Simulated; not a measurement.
## Charge state −2 of Tl_B in BP (F-43m)

How does the lattice of BP (F-43m) respond to Tl_B at charge −2, and which states lie at the filling edge? The model is a cell of 54 host atoms with 1 B taken out and 1 Tl put in.

Method: plane-wave PAW DFT, r2SCAN; relaxation and single points of a defect supercell at fixed charge in a uniform background.

## 1. The starting structure

The cell holds 54 atoms: 26 B, 27 P and 1 Tl. Its edges and angles: a = 9.623 Å, b = 9.623 Å, c = 9.623 Å, α = 60.0°, β = 60.0°, γ = 60.0°. It derives from BP (space group F-43m). Nearest the centre at fractional (0.667, 0.333, 0.667): Tl47 at 0.00 Å, P22 at 1.96 Å, P40 at 1.96 Å, P24 at 1.96 Å, P28 at 1.96 Å, B41 at 3.21 Å, B35 at 3.21 Å, B29 at 3.21 Å. The cell carries charge −2.

The host's dielectric constants go in as inputs: 9.31 for the electrons alone, 9.42 with the ions, computed on the host (DFPT, PBEsol, on the r2SCAN cell), and a cell off the functional's own equilibrium shifts the ionic part.

The cell's shortest repeat is 9.6 Å.

The total moment is held at 2 μB.

## 2. Geometry, r2SCAN

Random displacements of about 0.05 Å break the site symmetry at the start, so that the relaxation can reach a distorted minimum if there is one. Forces are taken on a 2×2×2 shifted mesh. The cell holds 2 electrons more than the neutral one, with a uniform background that keeps it neutral on the whole. The moment is locked at 2 μB to get this spin state; other moments, where tried, are runs of their own.

qm2_M2.relax/input.yaml reads:

```yaml
crystal:
  lattice:
    - [0.0, 6.80455623, 6.80455623]
    - [6.80455623, 0.0, 6.80455623]
    - [6.80455623, 6.80455623, 0.0]
  atoms:
    - { symbol: B, position: [0.0, 0.0, 0.0] }
    - { symbol: P, position: [0.25, 0.25, 0.25] }
    - { symbol: B, position: [0.0, 0.0, 0.33333333] }
    - { symbol: P, position: [0.25, 0.25, 0.58333333] }
    - { symbol: B, position: [0.0, 0.0, 0.66666667] }
    - { symbol: P, position: [0.25, 0.25, 0.91666667] }
    - { symbol: B, position: [0.0, 0.33333333, 0.0] }
    - { symbol: P, position: [0.25, 0.58333333, 0.25] }
    - { symbol: B, position: [0.0, 0.33333333, 0.33333333] }
    - { symbol: P, position: [0.25, 0.58333333, 0.58333333] }
    - { symbol: B, position: [0.0, 0.33333333, 0.66666667] }
    - { symbol: P, position: [0.25, 0.58333333, 0.91666667] }
    - { symbol: B, position: [0.0, 0.66666667, 0.0] }
    - { symbol: P, position: [0.25, 0.91666667, 0.25] }
    - { symbol: B, position: [0.0, 0.66666667, 0.33333333] }
    - { symbol: P, position: [0.25, 0.91666667, 0.58333333] }
    - { symbol: B, position: [0.0, 0.66666667, 0.66666667] }
    - { symbol: P, position: [0.25, 0.91666667, 0.91666667] }
    - { symbol: B, position: [0.33333333, 0.0, 0.0] }
    - { symbol: P, position: [0.58333333, 0.25, 0.25] }
    - { symbol: B, position: [0.33333333, 0.0, 0.33333333] }
    - { symbol: P, position: [0.58333333, 0.25, 0.58333333] }
    - { symbol: B, position: [0.33333333, 0.0, 0.66666667] }
    - { symbol: P, position: [0.58333333, 0.25, 0.91666667] }
    - { symbol: B, position: [0.33333333, 0.33333333, 0.0] }
    - { symbol: P, position: [0.58333333, 0.58333333, 0.25] }
    - { symbol: B, position: [0.33333333, 0.33333333, 0.33333333] }
    - { symbol: P, position: [0.58333333, 0.58333333, 0.58333333] }
    - { symbol: B, position: [0.33333333, 0.33333333, 0.66666667] }
    - { symbol: P, position: [0.58333333, 0.58333333, 0.91666667] }
    - { symbol: B, position: [0.33333333, 0.66666667, 0.0] }
    - { symbol: P, position: [0.58333333, 0.91666667, 0.25] }
    - { symbol: B, position: [0.33333333, 0.66666667, 0.33333333] }
    - { symbol: P, position: [0.58333333, 0.91666667, 0.58333333] }
    - { symbol: B, position: [0.33333333, 0.66666667, 0.66666667] }
    - { symbol: P, position: [0.58333333, 0.91666667, 0.91666667] }
    - { symbol: B, position: [0.66666667, 0.0, 0.0] }
    - { symbol: P, position: [0.91666667, 0.25, 0.25] }
    - { symbol: B, position: [0.66666667, 0.0, 0.33333333] }
    - { symbol: P, position: [0.91666667, 0.25, 0.58333333] }
    - { symbol: B, position: [0.66666667, 0.0, 0.66666667] }
    - { symbol: P, position: [0.91666667, 0.25, 0.91666667] }
    - { symbol: B, position: [0.66666667, 0.33333333, 0.0] }
    - { symbol: P, position: [0.91666667, 0.58333333, 0.25] }
    - { symbol: B, position: [0.66666667, 0.33333333, 0.33333333] }
    - { symbol: P, position: [0.91666667, 0.58333333, 0.58333333] }
    - { symbol: Tl, position: [0.66666667, 0.33333333, 0.66666667] }
    - { symbol: P, position: [0.91666667, 0.58333333, 0.91666667] }
    - { symbol: B, position: [0.66666667, 0.66666667, 0.0] }
    - { symbol: P, position: [0.91666667, 0.91666667, 0.25] }
    - { symbol: B, position: [0.66666667, 0.66666667, 0.33333333] }
    - { symbol: P, position: [0.91666667, 0.91666667, 0.58333333] }
    - { symbol: B, position: [0.66666667, 0.66666667, 0.66666667] }
    - { symbol: P, position: [0.91666667, 0.91666667, 0.91666667] }
  host:
    repeats: [3, 3, 3]
    atoms:
      - { symbol: B, position: [0.0, 0.0, 0.0] }
      - { symbol: P, position: [0.75, 0.75, 0.75] }
total_charge: -2
basis:
  ecutwfc: 500
  xc_grid: 2
hamiltonian:
  xc: r2scan
  pseudopotentials: { kind: paw, paw: { folder: soft_1 } }
kpoints:
  mp_grid: { grid: [2, 2, 2], shift: [0.5, 0.5, 0.5] }
magnetization:
  spin_polarized: true
  initial_magnetization: 2
  spin_locking: { lock_magnetization: hard }
scf:
  occupations: { method: fixed }
  max_iter: 100
output:
  forces: true
  charged_corrections:
    epsilon: 9.31
    static_epsilon: 9.42
    defect_position: [0.666667, 0.333333, 0.666667]
relax:
  f_tol: 0.02
  max_steps: 80
  random_displacement: { amplitude: 0.05, seed: 8997 }
checkpoint:
  write: "../qm2_M2.relax.run"
  compress: false
  write_wavefunctions: true
  write_every: 100000
```

Run with:

```sh
dft run input.yaml --threads 4 --pin off --max-ram 7536MiB --backend cpu --events-out ev --progress --plain --runs-dir out
```

Numbers of over 12 decimals in the logs are rounded to 6 here.

Log:

```text
[... repeated set-up lines and file paths are left out, and long positions are rounded to six places ...]
Warning: This run holds its total moment fixed (magnetization.spin_locking.lock_magnetization: hard) and mixes its density by anderson or broyden (scf.mixing.algorithm, typed or taken by auto). [...]
Engine: dft, aarch64-unknown-linux-gnu
Pseudopotentials: kind: paw
Pseudopotential: B, paw, valence charge 3, recommended cutoff 500 eV (meta_gga), soft_1/B.paw
Pseudopotential: P, paw, valence charge 5, recommended cutoff 500 eV (meta_gga), soft_1/P.paw
Pseudopotential: Tl, paw, valence charge 13, recommended cutoff 500 eV (meta_gga), soft_1/Tl.paw
Functional definition: r2SCAN
  parameter k0 = 0.174
  parameter k1 = 0.065
  parameter a1 = 4.9479
  exchange = r2scan_x(k0 = k0, k1 = k1, a1 = a1)
  correlation = r2scan_c
Crystal: 54 atoms, lattice volume = 630.129 Å³
Basis set: ecut = 500 eV, 16049 PW (Γ), exchange–correlation on 144×144×144 points (8 copies of the dense FFT grid, shifted against one another)
Bands: 169, of which v1, the nominal top of the filled ones, is band 114 counted from 1 (113 counted from 0)
Symmetry: 1 space group operations
k-points: 4 of 8 (time reversal used)
Non-local potential: B, projectors of the file, l = 0: 2, l = 1: 2, l = 2: 1
Non-local potential: P, projectors of the file, l = 0: 2, l = 1: 2, l = 2: 1
Non-local potential: Tl, projectors of the file, l = 0: 2, l = 1: 2, l = 2: 2, l = 3: 1
PAW form: soft (Blöchl's): semilocal exchange-correlation on the pseudo side does not see the compensation charge
PAW frozen core: B, regenerated for the run's functional (the file was generated under x = pbe(κ = 0.804, μ = 0.219515), c = pbe(β = 0.066725))
PAW frozen core: P, regenerated for the run's functional (the file was generated under x = pbe(κ = 0.804, μ = 0.219515), c = pbe(β = 0.066725))
PAW frozen core: Tl, regenerated for the run's functional (the file was generated under x = pbe(κ = 0.804, μ = 0.219515), c = pbe(β = 0.066725))
PAW one-centre angular grid: B, 302 points (default); XC on 223 of its mesh's 2233 points in the sphere
PAW one-centre angular grid: P, 302 points (default); XC on 160 Gauss nodes
PAW one-centre angular grid: Tl, 590 points (default); XC on 160 Gauss nodes
Initial density: superposition of atomic densities (chi_scale 0.1, normalization cell, long waves kept (reshape's long-wave potential 0.14 eV rms))
Starting moments: Σ|m| = 2 μB on 54 of 54 sites
Initial wavefunctions: pseudopotential atomic-orbital guess
Functional: x = r2scan, c = r2scan; τ floored in thin density (d = 2e-4 eV/Å³)
SCF iter   1: F=—  HF=-36021.834157 eV  |F-HF|=—  |Δ(HF+E_count)|=         —  Δρ=4.24e-2 (↑4.14e-2 ↓4.24e-2)  dr2=4.78e1  dr2_τ=1.46e0  dr2_m=4.89e-3  M=2.000 μB ∫|m|=2.000 μB  β_m=1.20  ethr=3.10e-3  ⟨swp⟩=7.4  Hψ=5458  notcnv=0  defer=394
preconditioner: auto → Resta (q_TF=auto, 2.303 Å⁻¹)  ε∞=4.4  [insulator: Δε(μ)=0.062 eV  Ē_g=12.060 eV  n_scr=136 (ndim 8)  ℏωp=22.3 eV  f_vac=0.000  ε∞_Penn≈4.4]
spin=Collinear: Resta preconditioning applied to the charge; magnetization (m = ρ↑ − ρ↓) channel mixes plain (no charge-response kernel on spin).
SCF iter   2: F=—  HF=-36015.931070 eV  |F-HF|=—  |Δ(HF+E_count)|=    5.90e0  Δρ=2.91e-2 (↑2.89e-2 ↓2.91e-2)  dr2=2.14e1  dr2_τ=4.71e-2  dr2_m=1.53e-4  M=2.000 μB ∫|m|=2.003 μB  β_m=1.20  ethr=3.10e-3  ⟨swp⟩=2.4  Hψ=2127  notcnv=0  defer=401  κ⁻¹=1.0e0(r=1)
SCF iter   3: F=—  HF=-36012.706966 eV  |F-HF|=—  |Δ(HF+E_count)|=    3.22e0  Δρ=1.03e-2 (↑1.03e-2 ↓1.03e-2)  dr2=2.38e0  dr2_τ=9.87e-3  dr2_m=1.58e-4  M=2.000 μB ∫|m|=2.014 μB  β_m=1.20  ethr=3.10e-3  ⟨swp⟩=3.0  Hψ=1955  notcnv=0  defer=403  κ⁻¹=6.5e-2(r=2)
SCF iter   4: F=—  HF=-36012.606594 eV  |F-HF|=—  |Δ(HF+E_count)|=   1.00e-1  Δρ=5.11e-3 (↑5.10e-3 ↓5.11e-3)  dr2=6.69e-1  dr2_τ=2.05e-3  dr2_m=2.05e-5  M=2.000 μB ∫|m|=2.012 μB  β_m=1.20  ethr=1.05e-3  ⟨swp⟩=3.0  Hψ=1984  notcnv=0  defer=416  κ⁻¹=6.9e-3(r=3)
SCF iter   5: F=—  HF=-36012.579287 eV  |F-HF|=—  |Δ(HF+E_count)|=   2.73e-2  Δρ=9.43e-4 (↑9.43e-4 ↓9.31e-4)  dr2=1.58e-2  dr2_τ=4.63e-4  dr2_m=7.60e-5  M=2.000 μB ∫|m|=2.009 μB  β_m=1.20  ethr=2.94e-4  ⟨swp⟩=3.8  Hψ=2068  notcnv=0  defer=423  κ⁻¹=1.1e-4(r=4)
SCF iter   6: F=—  HF=-36012.581513 eV  |F-HF|=—  |Δ(HF+E_count)|=   2.23e-3  Δρ=6.89e-4 (↑6.87e-4 ↓6.89e-4)  dr2=6.40e-3  dr2_τ=1.57e-4  dr2_m=5.85e-6  M=2.000 μB ∫|m|=2.011 μB  β_m=1.20  ethr=6.93e-6  ⟨swp⟩=3.4  Hψ=2054  notcnv=0  defer=424  κ⁻¹=9.7e-5(r=5)
SCF iter   7: F=—  HF=-36012.584059 eV  |F-HF|=—  |Δ(HF+E_count)|=   2.55e-3  Δρ=2.40e-4 (↑2.37e-4 ↓2.40e-4)  dr2=8.44e-4  dr2_τ=1.83e-5  dr2_m=9.24e-6  M=2.000 μB ∫|m|=2.012 μB  β_m=1.20  ethr=2.80e-6  ⟨swp⟩=2.0  Hψ=2208  notcnv=0  defer=424  κ⁻¹=1.5e-5(r=6)
SCF iter   8: F=—  HF=-36012.584400 eV  |F-HF|=—  |Δ(HF+E_count)|=   3.41e-4  Δρ=1.25e-4 (↑1.19e-4 ↓1.25e-4)  dr2=2.86e-4  dr2_τ=2.17e-6  dr2_m=1.48e-6  M=2.000 μB ∫|m|=2.011 μB  β_m=1.20  ethr=3.70e-7  ⟨swp⟩=3.2  Hψ=2270  notcnv=0  defer=424  κ⁻¹=6.5e-6(r=7)
SCF iter   9: F=—  HF=-36012.584495 eV  |F-HF|=—  |Δ(HF+E_count)|=   9.52e-5  Δρ=2.71e-5 (↑2.59e-5 ↓2.71e-5)  dr2=1.37e-5  dr2_τ=1.63e-7  dr2_m=2.63e-7  M=2.000 μB ∫|m|=2.011 μB  β_m=1.20  ethr=1.26e-7  ⟨swp⟩=2.0  Hψ=1935  notcnv=0  defer=424  κ⁻¹=5.0e-7(r=8)
SCF iter  10: F=—  HF=-36012.584497 eV  |F-HF|=—  |Δ(HF+E_count)|=   1.74e-6  Δρ=1.16e-5 (↑1.05e-5 ↓1.16e-5)  dr2=2.17e-6  dr2_τ=1.06e-7  dr2_m=4.54e-8  M=2.000 μB ∫|m|=2.011 μB  β_m=1.20  ethr=4.39e-9  ⟨swp⟩=5.5  Hψ=3950  notcnv=0  κ⁻¹=1.9e-7(r=8)
SCF iter  11: F=-36012.584494 eV  HF=-36012.584495 eV  |F-HF|=7.73e-7  |Δ(HF+E_count)|=   1.70e-6  Δρ=6.07e-6 (↑5.85e-6 ↓6.07e-6)  dr2=5.80e-7  dr2_τ=3.63e-8  dr2_m=7.41e-9  M=2.000 μB ∫|m|=2.011 μB  ethr=9.54e-10  ⟨swp⟩=3.5  Hψ=3040  notcnv=0
SCF 1 converged in 11 iterations: F = -36012.584494 eV  dr2 = 5.80e-7
  greatest PAW one-centre occupation: 0.955 electrons in one spin orbital (limit 2), on the Tl atom at site 46 (counted from 0), in its partial waves of l = 2
relax step   1: F+E_penalty+E_count = -36012.58449436 eV  Δ(F+E_penalty+E_count) = +0.000e0 eV  max|allowed force component| = 1.093e1 eV/Å  Δτ_max = 0.0000 Å  (11 SCF iters, dr2 threshold 1.00e-5 eV, accepted)
[... the SCF cycles and remarks between the steps are left out from here to the last step ...]
relax step   2: F+E_penalty+E_count = -36021.70918222 eV  Δ(F+E_penalty+E_count) = -9.125e0 eV  max|allowed force component| = 4.197e0 eV/Å  Δτ_max = 0.1979 Å  (8 SCF iters, dr2 threshold 1.00e-4 eV, accepted)
[...]
SCF iter   2: F=—  HF=-36024.685123 eV  |F-HF|=—  |Δ(HF+E_count)|=   1.63e-4  Δρ=2.90e-5 (↑2.90e-5 ↓2.82e-5)  dr2=1.74e-5  dr2_τ=3.26e-8  dr2_m=3.77e-8  M=2.000 μB ∫|m|=2.018 μB  β_m=1.20  ethr=1.52e-8  ⟨swp⟩=2.0  Hψ=2257  notcnv=0  defer=421  κ⁻¹=1.0e0(r=1)
SCF iter   3: F=—  HF=-36024.685121 eV  |F-HF|=—  |Δ(HF+E_count)|=   1.28e-6  Δρ=1.59e-5 (↑1.58e-5 ↓1.59e-5)  dr2=4.75e-6  dr2_τ=1.33e-8  dr2_m=2.64e-9  M=2.000 μB ∫|m|=2.018 μB  β_m=1.20  ethr=7.65e-9  ⟨swp⟩=3.0  Hψ=1860  notcnv=0  defer=421  κ⁻¹=1.9e-1(r=2)
SCF iter   4: F=—  HF=-36024.685121 eV  |F-HF|=—  |Δ(HF+E_count)|=   8.19e-8  Δρ=4.99e-6 (↑4.40e-6 ↓4.99e-6)  dr2=4.73e-7  dr2_τ=1.11e-9  dr2_m=6.99e-9  M=2.000 μB ∫|m|=2.018 μB  β_m=1.20  ethr=2.08e-9  ⟨swp⟩=3.0  Hψ=2198  notcnv=0  defer=421  κ⁻¹=5.5e-3(r=3)
SCF iter   5: F=—  HF=-36024.685121 eV  |F-HF|=—  |Δ(HF+E_count)|=   1.10e-7  Δρ=1.64e-6 (↑1.64e-6 ↓1.64e-6)  dr2=5.12e-8  dr2_τ=1.80e-10  dr2_m=1.44e-9  M=2.000 μB ∫|m|=2.018 μB  β_m=1.20  ethr=4.39e-11  ⟨swp⟩=3.4  Hψ=4597  notcnv=0  κ⁻¹=9.1e-4(r=4)
SCF iter   6: F=—  HF=-36024.685121 eV  |F-HF|=—  |Δ(HF+E_count)|=   1.70e-8  Δρ=8.62e-7 (↑8.56e-7 ↓8.62e-7)  dr2=1.54e-8  dr2_τ=5.04e-11  dr2_m=4.15e-10  M=2.000 μB ∫|m|=2.018 μB  β_m=1.20  ethr=2.24e-11  ⟨swp⟩=4.0  Hψ=2939  notcnv=0  κ⁻¹=3.4e-4(r=5)
SCF iter   7: F=-36024.685121 eV  HF=-36024.685121 eV  |F-HF|=2.33e-10  |Δ(HF+E_count)|=   7.60e-9  Δρ=3.56e-7 (↑3.53e-7 ↓3.56e-7)  dr2=2.75e-9  dr2_τ=1.30e-11  dr2_m=5.63e-11  M=2.000 μB ∫|m|=2.018 μB  ethr=6.77e-12  ⟨swp⟩=4.0  Hψ=3219  notcnv=0
SCF 6 converged in 7 iterations: F = -36024.685121 eV  dr2 = 2.75e-9
relax step   6: F+E_penalty+E_count = -36024.68512135 eV  Δ(F+E_penalty+E_count) = -1.352e-4 eV  max|allowed force component| = 5.957e-3 eV/Å  Δτ_max = 0.0023 Å  (7 SCF iters, accepted)
NSCF: frozen V_eff on 4 k-points
the band table was solved once a step of the walk had ended and its energy, with any forces and stress, was formed, with the checks that follow a solve (8217 applications of the Hamiltonian). They found nothing against the state; [...]
iter 1 solved again at ethr=1.21e-12 eV; its pass at ethr=3.10e-3 eV (dr2=2.75e-9 eV) is discarded
SCF iter   1: F=—  HF=-36024.685121 eV  |F-HF|=—  |Δ(HF+E_count)|=         —  Δρ=3.56e-7 (↑3.52e-7 ↓3.56e-7)  dr2=2.75e-9  dr2_τ=1.30e-11  dr2_m=5.54e-11  M=2.000 μB ∫|m|=2.018 μB  β_m=1.20  ethr=1.21e-12  ⟨swp⟩=2.9  Hψ=4755  notcnv=0
SCF iter   2: F=-36024.685121 eV  HF=-36024.685121 eV  |F-HF|=3.35e-10  |Δ(HF+E_count)|=  2.98e-10  Δρ=2.62e-7 (↑2.55e-7 ↓2.62e-7)  dr2=1.50e-9  dr2_τ=6.45e-12  dr2_m=3.97e-12  M=2.000 μB ∫|m|=2.018 μB  ethr=1.21e-12  ⟨swp⟩=2.0  Hψ=2296  notcnv=0
SCF 7 converged in 2 iterations: F = -36024.685121 eV  dr2 = 1.50e-9
NSCF: frozen V_eff on 4 k-points
the band table was solved once a step of the walk had ended and its energy, with any forces and stress, was formed, with the checks that follow a solve (4924 applications of the Hamiltonian). They found nothing against the state; [...]
SCF converged after 2 iterations
Stability not checked: this state was not tested for a lower state beside it, because the mixer in use, unlike msr1, does not test its closes by its own steps (another_mixer; see scf.mixing.algorithm and scf.lower_state_search)
Magnetization: 2.0000 μB (115.0000 up, 113.0000 down)
Absolute magnetization: 2.0170 μB (∫|ρ↑−ρ↓|, with the PAW one-centre terms)
Spin contamination: 0.0016 ħ² per cell (⟨S²⟩ above its minimum at these occupations)
Per-site moments (μB) at R_I (Å): [(0.014612, 0.808769), (0.010892, 0.787514), (0.010655, 0.809397), [... 51 left out ...]
Free energy (F): -36024.685121 eV
Harris-Foulkes:  -36024.685121 eV  (|F-HF|=3.35e-10)
Internal energy: -36024.685121 eV  (E = F + TS)
E sigma→0 (E₀):  -36024.685121 eV
Fermi energy:    11.658745 (↑ 11.993090, ↓ 10.034353) eV
--- Per-component energies (eV) ---
  E_band       = 600.731808
  E_kinetic    = 3551.741946
  E_local      = -2635.900303  (includes V_loc(G=0)·N_el)
  E_nonlocal   = 1366.202951
  E_hartree    = 892.615571
  E_xc         = -2916.612429
  E_vxc        = -3084.977829  (∫ρ·V_xc dr)
  E_paw        = -27569.456811  (= ΣΔE_a)
  E_vpaw       = -525.372279  (= ΣTr[D̂ρ^β])
  E_aug_tail   = -0.000009  (compensation charges beyond the density's cutoff)
  E_vtau       = 143.806328  (kinetic-family band-sum trace: ∫τ·v_τ [+ j·A + Jᵃ·Aᵃ] dr)
  E_ewald      = -8711.383351
  E_core_change = -1.892685  (= ΣΔE_core)
  E_smearing   = -0.000000  (= −TS)
  E_closure    = 0.000000  (closes the sum)
  E_deformation_potential = -33.515134  (in the stress; not in F)
  Σ components = -36024.685121   (vs F -36024.685121, Δ=0.00e0)
--- Forces (eV/Å), atoms counted from 1 ---
  atom   1  B      0.00211973    -0.00140387    -0.00168308
  atom   2  P      0.00041594    -0.00181354     0.00082384
  [... 19 atoms left out ...]
  atom  22  P      0.00140993     0.00159486    -0.00071777
  [... 1 atom left out ...]
  atom  24  P      0.00337999     0.00232346    -0.00572935
  atom  25  B     -0.00070084     0.00117572     0.00104436
  [... 2 atoms left out ...]
  atom  28  P      0.00123346    -0.00164210     0.00107878
  atom  29  B     -0.00066434     0.00241122    -0.00176195
  [... 5 atoms left out ...]
  atom  35  B      0.00089705    -0.00150161    -0.00247934
  [... 4 atoms left out ...]
  atom  40  P     -0.00178799     0.00128203    -0.00107173
  atom  41  B     -0.00107758     0.00135440     0.00208461
  [... 3 atoms left out ...]
  atom  45  B      0.00061507    -0.00151400    -0.00034318
  [... 1 atom left out ...]
  atom  47  Tl    -0.00150870    -0.00596472     0.00468438
  [... 7 atoms left out ...]
  max |Σ_I F_I| component: 2.59e-3 eV/Å
--- Charged-cell corrections in eV (Makov–Payne, q = -2.000 e, ε = 9.420) ---
  F (periodic)     = -36024.685121  (uncorrected; the corrections below are reported, never added to it)
  E_corr1          = +1.029977  (monopole, q²α_M/2εL)
  F Makov-Payne    = -36023.655145  (F + E_corr1; no measured alignment; for a localised charge, not one spread in a band: unchecked)
  no potential alignment in this run, which stands beside a crystal: run the host's input off dft write-host-input, and read the two finished runs by dft place-levels (neither reads a slab, a wire or a sheet, whose cell leaves a vacuum)
--- Band table (eV; the first three rows and the last of 8) ---
  k-point 0 ↑: bands = ["-6.6769", "-5.6643", "-5.0989", "-5.0956", [... 161 left out ...] "16.1738", "16.1775", "17.0368", "17.0842"]
  k-point 1 ↑: bands = ["-6.3378", "-5.9879", "-5.6398", "-5.3640", [... 161 left out ...] "16.1471", "16.1973", "16.2044", "16.2532"]
  [... further k-points left out ...]
--- Relaxed structure (6 steps of the walk, 6 accepted, 0 SCFs on fresh bases) ---
  F+E_penalty+E_count = -36024.68512135 eV   max|allowed force component| = 5.957e-3 eV/Å
  atoms:
    - { symbol: B, position: [0.001004, -0.000210, 0.000131] }
    - { symbol: P, position: [0.249153, 0.251619, 0.248405] }
    [... 19 atoms left out ...]
    - { symbol: P, position: [0.568620, 0.234934, 0.567784] }
    [... 1 atom left out ...]
    - { symbol: P, position: [0.568578, 0.234473, 0.963269] }
    - { symbol: B, position: [0.328167, 0.333427, 0.005437] }
    [... 2 atoms left out ...]
    - { symbol: P, position: [0.568381, 0.629827, 0.567646] }
    - { symbol: B, position: [0.328572, 0.333137, 0.665977] }
    [... 5 atoms left out ...]
    - { symbol: B, position: [0.328348, 0.672725, 0.666110] }
    [... 4 atoms left out ...]
    - { symbol: P, position: [0.964000, 0.234385, 0.567856] }
    - { symbol: B, position: [0.666889, -0.005406, 0.666116] }
    [... 3 atoms left out ...]
    - { symbol: B, position: [0.666803, 0.333072, 0.327827] }
    [... 1 atom left out ...]
    - { symbol: Tl, position: [0.667493, 0.333329, 0.666799] }
    [... 7 atoms left out ...]
```

Wall time 13 min (4 threads of Arm Neoverse N1, shared host); peak memory 3.7 GiB; 50 min of CPU time.

The steps of the relaxation:

```tsv
step	energy less that of the first step (eV)	largest force component (eV/Å)
1	0.0000	10.9294
2	-9.1247	4.1973
3	-12.0357	0.3349
4	-12.0981	0.1060
5	-12.1005	0.0212
6	-12.1006	0.0060
```

The atoms that moved most (Å, from the sites as typed, ahead of the random displacement, the mean shift of all atoms taken out):

```tsv
atom	dx	dy	dz	length
P24	0.213	0.215	-0.210	0.368
P40	-0.210	0.215	0.212	0.368
P28	0.211	-0.210	0.211	0.365
P22	-0.207	-0.208	-0.207	0.358
B43	0.041	0.042	0.000	0.059
B11	0.000	0.042	0.041	0.059
B5	-0.040	0.040	0.003	0.057
B53	0.040	-0.001	0.040	0.057
```

The largest force component ends at 0.0060 eV/Å, within the tolerance of 0.02 eV/Å. The energy fell by 12.10 eV, counted from the randomly displaced start.

Neighbours of Tl47 at the end:

```tsv
atom	distance (Å)
P22	2.328
P24	2.329
P28	2.330
P40	2.330
B43	3.261
B11	3.262
B53	3.262
B37	3.262
B25	3.262
B9	3.262
B5	3.263
B35	3.265
B51	3.265
B41	3.266
B29	3.266
B45	3.267
```

[end of part 1 of 2]

[Logs are printed without paths, hosts, clocks, repeated set-up lines and the standing remarks that a program may print on its own settings, such as how far it seeks lower states.]

[Hosts, paths, dates, database ids (printed as entryN), source tags and the programs' standing remarks are cut or masked in the printed files.]

[A defect's name tells the site on which it was built; relaxed atoms can leave that site.]

[For some hosts the program warned that the k-mesh of the response run may be too coarse for force constants and the static dielectric constant; such warnings are not shown here.]
